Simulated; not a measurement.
# Polarisability and absorbance of two-dimensional MoS2 (model structure), part 2 of 2

A sheet has no bulk dielectric constant, so the results for MoS2 (model structure) are given per area. The structure is a model built here, which may or may not match a known phase.

DFT, PBE, plane-wave PAW, default files, scalar-relativistic, independent-particle optical response without local fields.

So far: Set-up; Relaxation.

**3. Ground state and bands**

The self-consistent density comes first; it also tells whether there is a gap, which decides the occupations and the need for a Drude term.

This step: DFT, PBE, plane-wave PAW, default files, scalar-relativistic, ground state.

The cell differs from the one that the last finished run ended in (c 29.917 → 18.130 Å).

input.yaml reads:

```yaml
crystal:
  lattice:
    - [3.1848245379, 2.9e-09, 0.0]
    - [-1.5924122715, 2.758138955, 0.0]
    - [0.0, 0.0, 18.13]
  atoms:
    - { symbol: Mo, position: [0.6666666667, 0.3333333333, 0.5] }
    - { symbol: S, position: [0.0, 0.0, 0.5861963041] }
    - { symbol: S, position: [0.0, 0.0, 0.4138036959] }
kpoints:
  mp_grid: { grid: [10, 10, 1] }
  band_path:
    path:
      - [0.0, 0.0, 0.0]
      - [0.5, 0.0, 0.0]
      - [0.33333333, 0.33333333, 0.0]
      - [0.0, 0.0, 0.0]
    npoints: 20
scf:
  occupations: { method: fermi_dirac, width: 0.05 }
  n_extra_bands: 7
hamiltonian:
  xc: pbe
  pseudopotentials: { kind: paw }
output:
  forces: true
  stress: true
  populations: true
  write_bands: true
  write_density: true
  write_potential: true
  elf: true
  volumetric_format: npy
```

Run with:

```console
dft run input.yaml --threads 4 --pin off --max-ram 8192MiB --backend cpu --events-out ev --progress --plain --runs-dir out
```

Numbers of over 12 decimals in the logs are rounded to 6 here.

Output:

```text
[...]
Crystal: 3 atoms, lattice volume = 159.257 Å³
Basis set: ecut = 420 eV, 3121 PW (Γ), exchange–correlation on 48×48×250 points (8 copies of the dense FFT grid, shifted against one another)
Bands: 20, of which v1, the nominal top of the filled ones, is band 13 counted from 1 (12 counted from 0)
Symmetry: 12 space group operations
[...]
k-points: 14 of 100 (time reversal used)
[...]
SCF iter   1: F=—  HF=-6762.806421 eV  |F-HF|=—  |Δ(HF+E_count)|=         —  Δρ=3.17e-3  dr2=4.73e-3  ethr=1.77e-3  ⟨swp⟩=9.6  Hψ=1936  notcnv=0
[...]
SCF iter   8: F=-6762.816058 eV  HF=-6762.816058 eV  |F-HF|=1.57e-9  |Δ(HF+E_count)|=   6.85e-8  Δρ=4.30e-7  dr2=3.21e-10  ethr=7.79e-11  ⟨swp⟩=11.1  Hψ=1979  notcnv=0
SCF 1 converged in 8 iterations: F = -6762.816058 eV  dr2 = 3.21e-10
[...]
NSCF: frozen V_eff on 61 k-points
SCF converged after 8 iterations
an eigenvalue changed by more than its tolerance at an iteration that met the thresholds in force, so the SCF went on 1 time: the last check found none over its tolerance
Free energy (F): -6762.816058 eV
[...]
Internal energy: -6762.816058 eV  (E = F + TS)
E sigma→0 (E₀):  -6762.816058 eV
Fermi energy:    0.377600 eV
[...]
--- Forces (eV/Å), atoms counted from 1 ---
  atom   1  Mo     0.00000000    -0.00000000     0.00000000
  atom   2  S      0.00000000     0.00000000    -0.00209536
  atom   3  S      0.00000000     0.00000000     0.00209536
  max |Σ_I F_I| component: 9.25e-17 eV/Å
--- Stress (GPa, compression-positive) ---
       -0.006435       0.000000       0.000000
        0.000000      -0.006435       0.000000
        0.000000       0.000000      -0.006623
  P = ⅓ Tr σ = -0.0065 GPa (-0.065 kbar)
--- Band table (eV; the first three rows and the last of 14) ---
  k-point 0: bands = [... 9 lower, -2.2626, -2.0019, -2.0019, -0.4973, 2.2558, 2.2558, 2.5034, 2.5034, ... 3 higher]
  k-point 1: bands = [... 9 lower, -2.8813, -2.2291, -1.6143, -0.5773, 2.0879, 2.1340, 2.3421, 2.5052, ... 3 higher]
  k-point 2: bands = [... 9 lower, -2.7210, -2.5435, -1.6437, -0.9450, 1.7030, 2.0047, 2.1581, 3.0221, ... 3 higher]
  k-point 13: bands = [... 9 lower, -3.9544, -3.4555, -2.5222, -0.6332, 1.2960, 2.5944, 2.8860, 4.2786, ... 3 higher]
--- Löwdin populations: 3 sites ---
  site symbol       q [e]
     0     Mo     13.6628
     1      S      6.0673
     2      S      6.0673
  spilling = 0.007790 (of n_electrons = 26.000000)
```

Wall time 2.7 s (4 threads of AMD EPYC 7R43, shared host); peak memory 0.51 GiB; 9.9 s of CPU time.

Reading the cycles: dr2 is the Hartree energy of the density residual (eV), the measure of convergence; HF is the Harris–Foulkes estimate of the energy, which meets the free energy F at convergence.

Read-outs, printed or worked out from the files:

* free energy: -6762.8161 eV
* Fermi energy: 0.3776 eV
* gap by band count: 1.793 eV
* electrons: 26
* symmetry operations: 12
* gap on the path: 1.655 eV
* least direct gap on the path: 1.675 eV

There is a gap, 1.66 eV on the path, so no carriers' term is needed.

Electronic bands along the path, in eV, zero at the Fermi level; v1 is the highest filled band, c1 the lowest empty one:

| point | v4 | v3 | v2 | v1 | c1 | c2 | c3 | c4 |
| --- | --- | --- | --- | --- | --- | --- | --- | --- |
| Γ | -2.64 | -2.38 | -2.38 | -0.88 | 1.88 | 1.88 | 2.13 | 2.13 |
| halfway | -3.35 | -2.66 | -2.19 | -1.59 | 1.29 | 1.48 | 2.02 | 2.89 |
| M | -4.03 | -2.74 | -1.85 | -1.50 | 1.36 | 1.87 | 2.98 | 3.42 |
| halfway | -4.00 | -3.22 | -2.75 | -1.20 | 1.24 | 2.15 | 2.62 | 3.50 |
| K | -4.42 | -3.74 | -3.02 | -0.89 | 0.78 | 2.19 | 2.65 | 3.97 |
| halfway | -4.04 | -2.84 | -1.91 | -1.66 | 1.06 | 1.59 | 1.79 | 3.28 |
| Γ | -2.64 | -2.38 | -2.38 | -0.88 | 1.88 | 1.88 | 2.13 | 2.13 |

ELF in the ca plane at fractional y = 0.000, with atoms of S within 0.2 Å of it. It is the smooth field of the valence electrons, not physical close to the nuclei.

Ten even steps from '0' (0.00) to '9' (0.94), each cell a mean:
```
00000000000014799725732573499862000000000000
00000000000002589988621488898731000000000000
00000000000000135676322246664200000000000000
00000000000000000121123112110000000000000000
00000000000000012343123124421000000000000000
00000000000001368887521368887420000000000000
00000000000013799867732586799852000000000000
00000000000015899604732561299963100000000000
```
Atoms in or near the plane, at fractional coordinates: S at (0.59, 0.00), S at (0.41, 0.00).

Electrostatic potential energy in the ca plane at fractional y = 0.000, with atoms of S within 0.2 Å of it. With pseudopotentials it is smooth inside the atoms' cores, unlike the true potential.

Ten even steps from '0' (-35 eV) to '9' (5 eV), each cell a mean:
```
99999999999999995000588720028999999999999999
99999999999999998424787762269999999999999999
99999999999999999888766788889999999999999999
99999999999999999998744689999999999999999999
99999999999999999988754688999999999999999999
99999999999999998756777776689999999999999999
99999999999999996101688730038999999999999999
99999999999999994010488711117999999999999999
```
Atoms in or near the plane, at fractional coordinates: S at (0.59, 0.00), S at (0.41, 0.00).

**4. Spectrum**

The spectrum is a sum over vertical transitions between filled and empty bands at the fixed density, so many empty bands are needed.

This step: DFT, PBE, plane-wave PAW, default files, scalar-relativistic, independent-particle optical response without local fields.

input.yaml, the sections that differ from step 3:

```yaml
kpoints:
  mp_grid: { grid: [10, 10, 1] }
scf:
  occupations: { method: fixed }
output:
  optics:
    e_range: [0, 15]
    de: 0.05
    sigma: 0.1
    nscf_kmesh: { grid: [18, 18, 1] }
    bands: { spectra_wanted_up_to: 15 }
# crystal, hamiltonian: as in step 3
```

Output:

```text
[...]
Crystal: 3 atoms, lattice volume = 159.257 Å³
Basis set: ecut = 420 eV, 3121 PW (Γ)
Bands: 17, of which v1, the nominal top of the filled ones, is band 13 counted from 1 (12 counted from 0)
Symmetry: 12 space group operations
[...]
k-points: 14 of 100 (time reversal used)
[...]
SCF iter   1: F=—  HF=-6762.807967 eV  |F-HF|=—  |Δ(HF+E_count)|=         —  Δρ=3.15e-3  dr2=4.88e-3  ethr=1.77e-3  ⟨swp⟩=5.9  Hψ=1246  notcnv=0  defer=25
[...]
SCF iter   9: F=-6762.816222 eV  HF=-6762.816222 eV  |F-HF|=9.09e-12  |Δ(HF+E_count)|=   1.22e-9  Δρ=6.30e-8  dr2=3.49e-12  ethr=1.00e-12  ⟨swp⟩=6.1  Hψ=1349  notcnv=0
SCF 1 converged in 9 iterations: F = -6762.816222 eV  dr2 = 3.49e-12
[...]
output.optics: what the bands over the 48 summed would add to eps1, eps2 and the energy-loss function is held between a lower and an upper bound (9 Lanczos steps). eps1, eps2 and their loss function (loss_summed_bands) are given on every row as the summed bands alone make them. Along an axis, on a row where the two bounds hold the loss function to about 1 % of the greater of itself and 0.5 % of |1/eps|, its cell (loss_completed) is given, with the completed eps1 and eps2 that it is formed of (a cell that is left empty reads nan in the table and null in the record). The two bounds hold it so along every axis on all 301 rows up to 15.000 eV. [rest of the remark cut]
SCF converged after 9 iterations
Free energy (F): -6762.816222 eV
[...]
Internal energy: -6762.816222 eV  (E = F + TS)
E sigma→0 (E₀):  -6762.816222 eV
Fermi energy:    -0.497308 eV
[...]
--- Band table (eV; the first three rows and the last of 14) ---
  k-point 0: bands = [... 9 lower, -2.2626, -2.0019, -2.0019, -0.4973, 2.2558, 2.2558, 2.5034, 2.5034]
  k-point 1: bands = [... 9 lower, -2.8812, -2.2291, -1.6143, -0.5773, 2.0879, 2.1340, 2.3421, 2.5052]
  k-point 2: bands = [... 9 lower, -2.7210, -2.5435, -1.6437, -0.9449, 1.7030, 2.0047, 2.1581, 3.0221]
  k-point 13: bands = [... 9 lower, -3.9544, -3.4555, -2.5222, -0.6331, 1.2960, 2.5944, 2.8860, 4.2786]
```

Elapsed: 18 s, on 4 threads; peak memory 0.99 GiB; 71 s of CPU time.

This step gave:

```
static polarisability along x                         : 7.335 Å
onset (0.5 % absorbance, or the direct gap if higher) : 1.675 eV
strongest absorbance peak                             : 2.850 eV
peak absorbance                                       : 29.41 %
least direct gap on the mesh                          : 1.675 eV
bands summed                                          : 48
spectra valid up to                                   : 19.41 eV
program's estimate of the k-sum error in Im epsilon   : 0.08 %
electrons in the f-sum                                : 19.73
```

The absorbance of the free sheet, E ∥ x or y has structure finer than the step of the table below, so its rows give means over 0.5 eV, whole bins alone (the curve runs from 0 to 15 eV). Peaks (eV: height): 2.85: 29.4, 4.35: 18.8, 6.25: 16.3, 7.70: 9.85, 10.75: 18.6, 12.15: 14.5.

The absorbance of the free sheet, E ∥ x or y by photon energy; means over each step:

photon energy (eV), absorbance of the free sheet, E ∥ x or y (%) and a bar:
```
      1.0        0.0 
      1.5        0.7 #
      2.0        4.6 #######
      2.5       13.1 ####################
      3.0       19.8 ##############################
      3.5       14.9 ######################
      4.0       15.0 #######################
      4.5       16.7 #########################
      5.0       15.5 #######################
      5.5       12.6 ###################
      6.0       14.8 ######################
      6.5       11.2 #################
      7.0        8.8 #############
      7.5        9.0 ##############
      8.0        4.7 #######
      8.5        4.4 #######
      9.0        8.2 ############
      9.5        9.2 ##############
     10.0       11.7 ##################
     10.5       17.1 ##########################
     11.0       16.1 ########################
     11.5       12.4 ###################
     12.0       12.9 ###################
     12.5       10.9 #################
     13.0       10.2 ###############
     13.5        9.7 ###############
     14.0        9.0 ##############
     14.5        7.8 ############
```

The Im polarisability per area, E ∥ x or y has structure finer than the step of the table below, so its rows give means over 0.5 eV, whole bins alone (the curve runs from 0 to 15 eV). Peaks (eV: height): 2.85: 24.1, 3.55: 8.97.

Table of Im polarisability per area, E ∥ x or y by photon energy; means over each step:

photon energy (eV), Im polarisability per area, E ∥ x or y (Å) and a bar:
```
      1.0        0.0 
      1.5        0.7 #
      2.0        3.8 ########
      2.5       10.0 #####################
      3.0       14.3 ##############################
      3.5        7.9 #################
      4.0        7.0 ###############
      4.5        7.1 ###############
      5.0        5.8 ############
      5.5        4.1 #########
      6.0        4.6 ##########
      6.5        3.1 #######
      7.0        2.2 #####
      7.5        2.1 ####
      8.0        1.0 ##
      8.5        0.8 ##
      9.0        1.6 ###
      9.5        1.7 ####
     10.0        2.1 ####
     10.5        3.1 #######
     11.0        2.8 ######
     11.5        2.0 ####
     12.0        1.9 ####
     12.5        1.6 ###
     13.0        1.4 ###
     13.5        1.3 ###
     14.0        1.1 ##
     14.5        0.9 ##
```

Re polarisability per area, E ∥ x or y against photon energy:

photon energy (eV), Re polarisability per area, E ∥ x or y (Å) and a bar from the least value:
```
      0.0        7.3 #################
      0.5        7.5 #################
      1.0        8.2 ##################
      1.5       10.5 ####################
      2.0       10.5 ####################
      2.5       18.6 ##############################
      3.0       -6.6 
      3.5        2.2 ##########
      4.0        0.7 #########
      4.5       -1.6 ######
      5.0       -0.8 #######
      5.5       -1.1 #######
      6.0       -1.5 ######
      6.5       -3.0 ####
      7.0       -2.1 #####
      7.5       -1.5 ######
      8.0       -1.2 ######
      8.5       -0.3 #######
      9.0        0.1 ########
      9.5        0.1 ########
     10.0        0.9 #########
     10.5       -0.2 ########
     11.0       -1.3 ######
     11.5       -1.5 ######
     12.0       -0.9 #######
     12.5       -1.5 ######
     13.0       -1.2 ######
     13.5       -1.3 ######
     14.0       -1.5 ######
     14.5       -1.3 ######
     15.0       -1.1 #######
```

**5. Static response with local fields**

A static field by perturbation theory: the induced potential is included, and the Born charges come with it.

This step: DFT, PBE, plane-wave PAW, default files, scalar-relativistic, static field response by perturbation theory with local fields.

input.yaml, the sections that differ from step 4:

```yaml
crystal:
  lattice:
    - [3.1848245379, 2.9e-09, 0.0]
    - [-1.5924122715, 2.758138955, 0.0]
    - [0.0, 0.0, 18.13]
  atoms:
    - { symbol: Mo, position: [0.6666666667, 0.3333333333, 0.5] }
    - { symbol: S, position: [0.0, 0.0, 0.5861963041] }
    - { symbol: S, position: [0.0, 0.0, 0.4138036959] }
  periodic: [true, true, false]
dielectric: {}
# kpoints, scf, hamiltonian: as in step 4
# output: removed
```

Output:

```text
[...]
Warning: crystal.symmetry: narrowed to the stabiliser of the run's FFT grids — unitary ops 12 → 6. A dielectric: run reduces its k-points by its symmetry operations and, unless it solves one direction alone, fills in the field directions that it does not solve by them, which is exact only for operations that map its FFT grids onto themselves: under any other, a row that it fills in would bear another direction's share of the grids' error, or an atom's Born charges a like atom's. Excluded: 6 operations. The run can therefore solve more perturbations, solve them on more k-points, or both, and cost more. [rest of the remark cut]
[...]
Crystal: 3 atoms, lattice volume = 263.973 Å³
Basis set: ecut = 420 eV, 5237 PW (Γ), exchange–correlation on 48×48×432 points (8 copies of the dense FFT grid, shifted against one another)
Bands: 17, of which v1, the nominal top of the filled ones, is band 13 counted from 1 (12 counted from 0)
Symmetry: 12 space group operations
k-points: 31 of 100 (irreducible under 2 space group operations, time reversal used)
[...]
SCF iter   1: F=—  HF=-6762.806230 eV  |F-HF|=—  |Δ(HF+E_count)|=         —  Δρ=2.42e-3  dr2=4.70e-3  ethr=1.77e-3  ⟨swp⟩=7.8  Hψ=3612  notcnv=0  defer=58
[...]
SCF iter  10: F=-6762.816055 eV  HF=-6762.816055 eV  |F-HF|=3.54e-10  |Δ(HF+E_count)|=  3.07e-10  Δρ=4.25e-8  dr2=2.58e-12  ethr=1.00e-12  ⟨swp⟩=10.9  Hψ=2994  notcnv=0
SCF 1 converged in 10 iterations: F = -6762.816055 eV  dr2 = 2.58e-12
[...]
DFPT response loops at Γ: preconditioner auto → none (the input reference at scf.mixing.eps_inf says where Resta's filter doesn't serve); β = 0.50; Broyden in place of MSR1
── the response to a field inside a basis, on 12×12×1 k-points: an SCF that follows is theirs, and a resumed run solves both again ──
Bands: 14, of which v1, the nominal top of the filled ones, is band 13 counted from 1 (12 counted from 0)
k-points: 42
[...]
Eigensolver: Dense (42 Hₖ)
SCF iter   1: F=—  HF=-6762.809475 eV  |F-HF|=—  |Δ(HF+E_count)|=         —  Δρ=9.75e-5  dr2=4.47e-6  ethr=1.00e-1
[...]
SCF iter   4: F=-6762.809478 eV  HF=-6762.809478 eV  |F-HF|=1.23e-9  |Δ(HF+E_count)|=   1.54e-6  Δρ=3.40e-6  dr2=1.52e-8  ethr=4.77e-9
SCF 1 converged in 4 iterations: F = -6762.809478 eV  dr2 = 1.52e-8
[...]
SCF converged after 10 iterations
Free energy (F): -6762.816055 eV
[...]
Internal energy: -6762.816055 eV  (E = F + TS)
E sigma→0 (E₀):  -6762.816055 eV
Fermi energy:    -5.940472 eV
[...]
--- Band table (eV; the first three rows and the last of 31) ---
  k-point 0: bands = [... 9 lower, -7.7057, -7.4450, -7.4450, -5.9405, -3.1873, -3.1873, -2.9398, -2.9398]
  k-point 1: bands = [... 9 lower, -8.3244, -7.6722, -7.0575, -6.0204, -3.3552, -3.3091, -3.1010, -2.9380]
  k-point 2: bands = [... 9 lower, -8.1641, -7.9867, -7.0868, -6.3881, -3.7401, -3.4385, -3.2850, -2.4210]
  k-point 30: bands = [... 9 lower, -9.1463, -8.5992, -7.5950, -6.4518, -3.7607, -3.1464, -2.7540, -1.4294]
--- Dielectric response (ions clamped): 3 representative field directions + reference, inside a basis on a mesh of 144 k-points (Σ response iterations 15) ---
  ε∞ (high-frequency dielectric tensor):
        3.899621     0.000000     0.000000
        0.000000     3.899621     0.000000
        0.000000     0.000000     1.169408
  α∞ (the layer's polarisability for a field applied outside it; Å, Gaussian; ε∞ is over the cell's 30.051 Å):
        6.934092     0.000000     0.000000
        0.000000     6.934092     0.000000
        0.000000     0.000000     0.405119
  Born effective charges Z* (e; rows j = field, columns β = displacement):
    site 0:
        -0.99725   -0.00000    0.00000
        -0.00000   -0.99725    0.00000
         0.00000    0.00000   -0.07042
    site 1:
         0.49863    0.00000   -0.00000
         0.00000    0.49863    0.00000
        -0.00000    0.00000    0.03521
    site 2:
         0.49863    0.00000    0.00000
         0.00000    0.49863   -0.00000
        -0.00000   -0.00000    0.03521
  Z* charge neutrality: 1.169e-3 e pre-enforcement
  solved inside a basis spanned on kpoints, on 12×12×1 k-points transformed towards the longest dipole: ε∞ is read to err by 1.2e-2, Z* by 1.5e-2 e (field_mesh: kpoints solves on kpoints); Z* is corrected for what the basis lacks
```

Elapsed: 26 s, on 4 threads; peak memory 1.1 GiB; 98 s of CPU time.

Numbers from this step:

| Quantity | Value |
| --- | --- |
| static polarisability along x | 6.934 Å |

Polarisability per area with local fields (Å):

```
6.93 0.00 0.00
0.00 6.93 0.00
0.00 0.00 0.41
```

Diagonal elements. Born, by row:

| atom | Z*xx (e) | Z*yy (e) | Z*zz (e) |
| --- | --- | --- | --- |
| Mo1 | -0.997 | -0.997 | -0.07 |
| S2 | 0.499 | 0.499 | 0.035 |
| S3 | 0.499 | 0.499 | 0.035 |

The principal values of the polarisability per area with local fields are 0.41, 6.93 and 6.93 Å.

**6. Summary of results**

```yaml
gap_on_the_path: 1.66 eV
least_direct_gap_on_the_path: 1.67 eV
static_polarisability_along_x: 7.34 Å
onset_0p5_absorbance_or_the_direct_gap_if_higher: 1.67 eV
strongest_absorbance_peak: 2.85 eV
peak_absorbance: 29.4 %
static_polarisability_along_x_static_response_with_local_fields: 6.93 Å
```

What this shows: At this level (PBE, independent particles) the MoS2 sheet has a static in-plane polarisability of 7.34 Å (6.93 Å with local fields) and absorbs 5.0 % of green light at normal incidence. The gap on the path, 1.66 eV, is indirect by a hair: the least direct gap lies 20 meV higher. Lines 0.1 eV wide carry a tail of absorption under the direct gap, past the threshold already at 1.58 eV. In the base run the highest peak of the absorbance is 29.4 % of normally incident light, at 2.85 eV (E ∥ x, up to 15 eV). With local fields and the functional's kernel the static response is 6.93 against 7.34 for independent particles (-5 %). In the base spectrum excitons and phonon-assisted transitions are missing, and so are local fields; PBE gaps are as a rule too small, which pulls the onset down and the polarisability up. In the base run ε includes the program's bounded estimate of what the bands above those summed add. In the base run the cell is 18.1 Å high, and the in-plane polarisability is (ε − 1) times that height over 4π; a run in another cell uses its own height.

[Logs are printed without paths, hosts, clocks, repeated set-up lines and the standing remarks that a program may print on its own settings, such as how far it seeks lower states.]

[Hosts, paths, dates, database ids (printed as entryN), source tags and the programs' standing remarks are cut or masked in the printed files.]
